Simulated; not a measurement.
# H_i (antibonding, by Br) in BiBrO (P4/nmm), charge +1, part 2 of 2

Aim: the structure, spin and electronic states of H_i (antibonding, by Br) in BiBrO (P4/nmm) with charge +1. The model is a cell of 48 host atoms with 1 H put in.

Plane-wave PAW DFT, PBEsol; relaxation and single points of a defect supercell at fixed charge in a uniform background.

So far. Step 2 (Geometry, PBEsol): Among the atoms that came to bonding distance: Br29–H49 1.70 Å (from 2.40).

**3. Levels and charges at this geometry**

Level of this step: plane-wave PAW DFT, PBEsol; single point of a charged defect supercell on the structure relaxed with PBEsol.

The relaxed structure is kept and the sampling changed to a 2×2×2 shifted mesh. This run also reports how far each state near the gap is spread.

The sampling is now a 2×2×2 shifted mesh.

File qp1.point/input.yaml:

```yaml
crystal:
  checkpoint: "../qp1.relax_smeared.run"
  host: checkpoint
total_charge: 1
basis:
  ecutwfc: 420
  xc_grid: 2
hamiltonian:
  xc: pbesol
kpoints:
  mp_grid: { grid: [2, 2, 2], shift: [0.5, 0.5, 0.5] }
scf:
  occupations: { method: fermi_dirac, width: 0.01 }
  max_iter: 80
output:
  forces: true
  eigenvalues: true
  charged_corrections:
    epsilon: [7.26, 7.26, 5.05]
    static_epsilon: [52.25, 52.25, 8.43]
    defect_position: [0.500517, 0.375, 0.428176]
  eigenstates: { localisation: true }
  populations: true
  band_densities: [{ bands: [v1, v1] }, { bands: [c1, c1] }]
  write_density: true
  write_potential: true
  volumetric_format: npy
  elf: true
checkpoint:
  read: "../qp1.relax_smeared.run"
  write: "../qp1.point.run"
  compress: false
  write_wavefunctions: false
  write_every: 100000
```

Command:

```bash
> dft run input.yaml --threads 4 --pin off --max-ram 7536MiB --backend cpu --events-out ev --progress --plain --runs-dir out
```

Numbers of over 12 decimals in the logs are rounded to 6 here.

What it wrote:

```text
[...]
crystal.checkpoint: the structure is that of <dir>, a `relax` run, at its step 9: its result, under pbesol at a charge of 1 e; 49 atoms read, 0 with a starting moment; crystal.structure_sha256 for this input is
[...]
Crystal: 49 atoms, lattice volume = 1017.332 Å³
Basis set: ecut = 420 eV, 19855 PW (Γ), exchange–correlation on 150×150×120 points (8 copies of the dense FFT grid, shifted against one another)
Bands: 273, of which v1, the nominal top of the filled ones, is band 224 counted from 1 (223 counted from 0)
Symmetry: 1 space group operations
[...]
k-points: 4 of 8 (time reversal used)
[...]
iter 1 solved again at ethr=1.64e-5 eV; its pass at ethr=3.10e-3 eV (dr2=7.33e-2 eV) is discarded
[...]
SCF iter   7: F=-248668.224829 eV  HF=-248668.224829 eV  |F-HF|=1.34e-9  |Δ(HF+E_count)|=   4.27e-7  Δρ=1.46e-6  dr2=2.59e-8  ethr=2.23e-11  ⟨swp⟩=12.0  Hψ=8984  notcnv=0
SCF 1 converged in 7 iterations: F = -248668.224829 eV  dr2 = 2.59e-8
[...]
SCF converged after 7 iterations
Free energy (F): -248668.224829 eV
[...]
Internal energy: -248668.224829 eV  (E = F + TS)
E sigma→0 (E₀):  -248668.224829 eV
Fermi energy:    8.487962 eV
[...]
--- Forces (eV/Å), atoms counted from 1 ---
  atom   1  Bi     0.00084998     0.00360530    -0.13418488
  atom   2  Bi    -0.01220057    -0.01116247    -0.12071593
  [... 3 atoms left out ...]
  atom   6  Br     0.00487088     0.00128297     0.09470682
  [... 1 atom left out ...]
  atom   8  Br    -0.01361054    -0.01317233    -0.15346361
  [... 9 atoms left out ...]
  atom  18  Br     0.00137370     0.00530402     0.09466542
  [... 8 atoms left out ...]
  atom  27  Bi     0.01171702     0.01251179     0.12093850
  [... 1 atom left out ...]
  atom  29  Br     0.01290322     0.01335806     0.15426327
  [... 1 atom left out ...]
  atom  31  Br    -0.00156710    -0.00458398    -0.09395567
  [... 11 atoms left out ...]
  atom  43  Br    -0.00468284    -0.00160216    -0.09425774
  [... 1 atom left out ...]
  atom  45  O     -0.00265999     0.00360774     0.00090925
  [... 3 atoms left out ...]
  atom  49  H      0.00046285    -0.00031875    -0.00128819
  max |Σ_I F_I| component: 1.56e-6 eV/Å
[...]
F Makov-Payne    = n/a  (the rows are of the electrons' constant alone; dft place-levels tells what screens the charge)
[...]
--- Band table (eV) ---
[...]
[... further k-points left out ...]
--- Löwdin populations: 49 sites ---
  site symbol       q [e]
     0     Bi     13.7466
     1     Bi     13.7458
  [... 3 atoms left out ...]
     5     Br      7.3456
  [... 1 atom left out ...]
     7     Br      7.1896
  [... 9 atoms left out ...]
    17     Br      7.3457
  [... 8 atoms left out ...]
    26     Bi     13.7459
  [... 1 atom left out ...]
    28     Br      7.1891
  [... 1 atom left out ...]
    30     Br      7.3455
  [... 11 atoms left out ...]
    42     Br      7.3456
  [... 1 atom left out ...]
    44      O      6.7761
  [... 3 atoms left out ...]
    48      H      0.8733
  spilling = 0.004231 (of n_electrons = 448.000000)
--- Band densities, each state counted as filled ---
  window                                       electrons  max residual (eV)  cut levels
  bands: [v1, v1]                               2.000000             3.3e-9           0
  bands: [c1, c1]                               2.000000             1.7e-4           0
```

Elapsed: 45 s, on 4 threads of Intel Xeon Platinum 8488C (Sapphire Rapids), shared host; peak memory 4.9 GiB.

Reading the cycles: dr2 is the Hartree energy of the density residual (eV), the measure of convergence; HF is the Harris–Foulkes estimate of the energy, which meets the free energy F at convergence.

Under PBEsol at a 2×2×2 shifted mesh the largest force component on this structure is 0.15 eV/Å, so it isn't at rest in these settings.

States next to the filling edge at the first k-point, on the run's own zero (eigenstates.tsv). The participation number counts the atoms that a state is spread over, of 49; bands count from 0.

| spin | band | energy (eV) | occupation | participation | largest share on | share |
| --- | --- | --- | --- | --- | --- | --- |
| both | 218 | 6.802 | 2.00 | 27.3 | Br43 | 0.06 |
| both | 219 | 6.811 | 2.00 | 26.1 | Br7 | 0.07 |
| both | 220 | 6.826 | 2.00 | 22.2 | Br19 | 0.07 |
| both | 221 | 6.982 | 2.00 | 28.4 | Br19 | 0.06 |
| both | 222 | 6.993 | 2.00 | 29.4 | Br19 | 0.05 |
| both | 223 | 7.080 | 2.00 | 34.7 | Br42 | 0.05 |
| both | 224 | 9.895 | 0.00 | 41.1 | Bi13 | 0.03 |
| both | 225 | 10.212 | 0.00 | 36.9 | Bi26 | 0.05 |
| both | 226 | 10.411 | 0.00 | 39.8 | Bi4 | 0.04 |
| both | 227 | 10.418 | 0.00 | 38.8 | Bi16 | 0.05 |
| both | 228 | 10.642 | 0.00 | 34.9 | Bi3 | 0.06 |

Under PBEsol at the first k-point of a 2×2×2 shifted mesh, the highest filled state is spread over 35 of 49 atoms, and the lowest empty one, 2.81 eV above it, is spread over 41 of 49 atoms.

Valence electrons by atom (Löwdin), nearest atoms first, with the excess over far atoms of the same element, which can also hold differences between inequivalent host sites (the log counts sites from 0):

| atom | distance from the centre (Å) | electrons | excess |
| --- | --- | --- | --- |
| H49 | 0.58 | 0.873 | - |
| Br8 | 1.40 | 7.190 | -0.133 |
| Br29 | 2.12 | 7.189 | -0.133 |
| Bi27 | 2.78 | 13.746 | -0.001 |
| Br43 | 3.20 | 7.346 | 0.023 |
| Br31 | 3.21 | 7.346 | 0.023 |
| Br18 | 3.66 | 7.346 | 0.023 |
| Br6 | 3.68 | 7.346 | 0.023 |

Smooth density of the highest filled band in the ac plane at fractional y = 0.375, through the centre, with atoms of Bi and Br and H within 0.45 Å of it.

Ten even steps from '_' (-2.23 × 1e-3 Å⁻³) to '@' (5.57 × 1e-3 Å⁻³), each cell a mean:
```
----------------------==------------::::::------------==------
::------------------========--------::::::::--::--======------
::------------::--====----++==--::::::::::::::--==++------==--
::----====--------++==__..++++--::::------::::--++**::__--====
::--++****++==----++**--==##++--::--------::::--++##==::==++--
--==##@@@@%%++----==**####**==------====----::--==**##****==--
--**%%****@@##==----==++====--::--==++==----::::--==++++==--::
==##%%::__%%%%==--::--------::::--++==::------::::--------::--
==##@@##**@@##==--::::::::::::----==--::==++----::::----::::--
--++##@@@@%%++----::::::::::::::------==**++----::::::::::::--
----==++**++----::::--------::::----==++++==--::::--------::::
::------------::::----==------::::----------::::----======----
--::::------::::--==++++==------::::::----::::----++######++--
--::::::::::::::--==**==--------::::::::::::::--++%%@@@@@@##==
--::::------::::--====::::====--::::------::::--++@@**..##@@++
--::----==----::::------==++==--::----==----::--++@@++__**%%++
----==****++==--::::--==++==------==++**++==----==%%@@@@@@##==
--==**++++##**----::--------------**##******==----++##%%##++--
--++==::..++**==--::--------::--==**==..::**==----====++==----
--====::..==++----::::::----::--==++--..::++==--------------::
--------======--::::::::::::::::--==========----------------::
------======--------::::::----------======--------------------
--------------------------------------------------------------
```
Columns run along a (11.0 Å), rows up along c (8.3 Å). Atoms in or near the plane, at fractional coordinates: Bi at (0.37, 0.86), Bi at (0.12, 0.15), Br at (0.12, 0.66), Br at (0.38, 0.37), Bi at (0.88, 0.85), Bi at (0.63, 0.14), Br at (0.62, 0.63), Br at (0.88, 0.33), H at (0.50, 0.50).

Smooth density of the lowest empty band in the ac plane at fractional y = 0.375, through the centre, with atoms of Bi and Br and H within 0.45 Å of it.

Ten steps, logarithmic in the rise over the least value, from '0' (0.01 × 1e-2 Å⁻³) to '9' (2.33 × 1e-2 Å⁻³), each cell a mean:
```
5678876557999875567887556899986
5556654457766775456665446787886
4345543234433553344544334543465
2234431002576411123432111367642
1123321135555431023432124456543
3134431357888753024432246777775
3343243356888763135542246788875
3342154245677653134232245677765
2354453234555543243133234566554
1245542012344333244443123344432
0023321001122235423432011222210
0012211000122135521110000122100
1223332211344434433222100244420
2345544322433432344444311455541
3566665432312432456665432442442
4678876532344422467777543440443
4688887532345412568887642343432
3565566431244311456666531234321
1247742211233310124763310133321
3455553212344332345654211344433
5764466434555544565346533455544
5799987545677654688888654677765
5789987556898865679998655789876
```
Columns run along a (11.0 Å), rows up along c (8.3 Å). Atoms in or near the plane, at fractional coordinates: Bi at (0.37, 0.86), Bi at (0.12, 0.15), Br at (0.12, 0.66), Br at (0.38, 0.37), Bi at (0.88, 0.85), Bi at (0.63, 0.14), Br at (0.62, 0.63), Br at (0.88, 0.33), H at (0.50, 0.50).

Valence density in the ac plane at fractional y = 0.375, through the centre, with atoms of Bi and Br and H within 0.45 Å of it. It is the smooth field of the valence electrons, not physical close to the nuclei.

Ten steps, logarithmic in the rise over the least value, from '0' (0.0 e/Å³) to '9' (7.5 e/Å³), each cell a mean:
```
2111111123455422111111122344432
1100001125788642100000113578753
2100000136999852100000013699974
2112211136999852100000014799974
2234432235788742112221113689864
2355554223565422234443112466643
3455555321233212355554311233322
3554355310111112455455310011111
2455554310000012454355310000001
1355553200000123455555310000000
0234432100122235555554200000000
0011110012344445533332100122210
0000000013555554321110002345432
1000000024554553210000013555553
1000000124543553100000024554554
2112211124555553111211124553554
2234432113455532123443223555553
2468864211233321246775322445432
3589985210111111368997421223222
3689985310000001369998521111111
2579975210000001368997421000001
2356653211100111246775321100011
2223322222222212223333221112222
```
Columns run along a (11.0 Å), rows up along c (8.3 Å). Atoms in or near the plane, at fractional coordinates: Bi at (0.37, 0.86), Bi at (0.12, 0.15), Br at (0.12, 0.66), Br at (0.38, 0.37), Bi at (0.88, 0.85), Bi at (0.63, 0.14), Br at (0.62, 0.63), Br at (0.88, 0.33), H at (0.50, 0.50).

From the caveats of place-levels on the PBEsol run of this state at a 2×2×2 shifted mesh, each cut to its opening words:

- charge +1: it parts from the run at its places by a charge that spreads by about 5.3 Å along one vector (1.9 Å or more is wide), by its potential at epsilon [7.26, 7.26, [...]

**4. Summary of results**

| Quantity | Value |
| --- | --- |
| charge | +1 |
| total moment | none, the run has no spin polarisation |
| energy gained in the first finished relaxation of this state as set up | 1.01 eV, from the start as set up |
| largest displacement from the places given at the start | 0.59 Å |
| neighbours of H49 | Br 1.70, Br 1.70, Bi 3.30, Bi 3.30, Br 3.40, Br 3.40, Br 3.40, Br 3.40 Å |
| highest filled state at the first k-point | spread over 35 of 49 atoms |
| lowest empty state at the first k-point | 2.81 eV above it, spread over 41 of 49 atoms |

What this shows: At charge +1 the cell relaxes by 1.01 eV from its start (a figure that depends in part on that start) in its first finished relaxation; after the last one (PBEsol) atoms stand up to 0.59 Å from the places given at the start; at the first k-point the highest filled state is spread over 35 of 49 atoms and the lowest empty one lies 2.81 eV above it. place-levels (PBEsol) holds charge +1 at 0 μB. The energy fell by 1.009 eV from the randomly displaced start; against the sites as typed, H49 ends farthest off, by 0.59 Å, once the mean shift is taken out. Against a neutral run at the same places, place-levels reads the difference in charge as wide (5.33 Å where it is widest against the cell, wide from 1.91 Å); the carrier so read can be that of either run. Keep in mind: the images are only 8.3 Å apart; PBEsol makes the gap too small and tends to spread out bound carriers; spin–orbit coupling, which can matter with heavy atoms, is left out; force components of up to 0.15 eV/Å remain in a run at the final settings.

[Logs are printed without paths, hosts, clocks, repeated set-up lines and the standing remarks that a program may print on its own settings, such as how far it seeks lower states.]

[Hosts, paths, dates, database ids (printed as entryN), source tags and the programs' standing remarks are cut or masked in the printed files.]

[A defect's name tells the site on which it was built; relaxed atoms can leave that site.]

[For some hosts the program warned that the k-mesh of the response run may be too coarse for force constants and the static dielectric constant; such warnings are not shown here.]
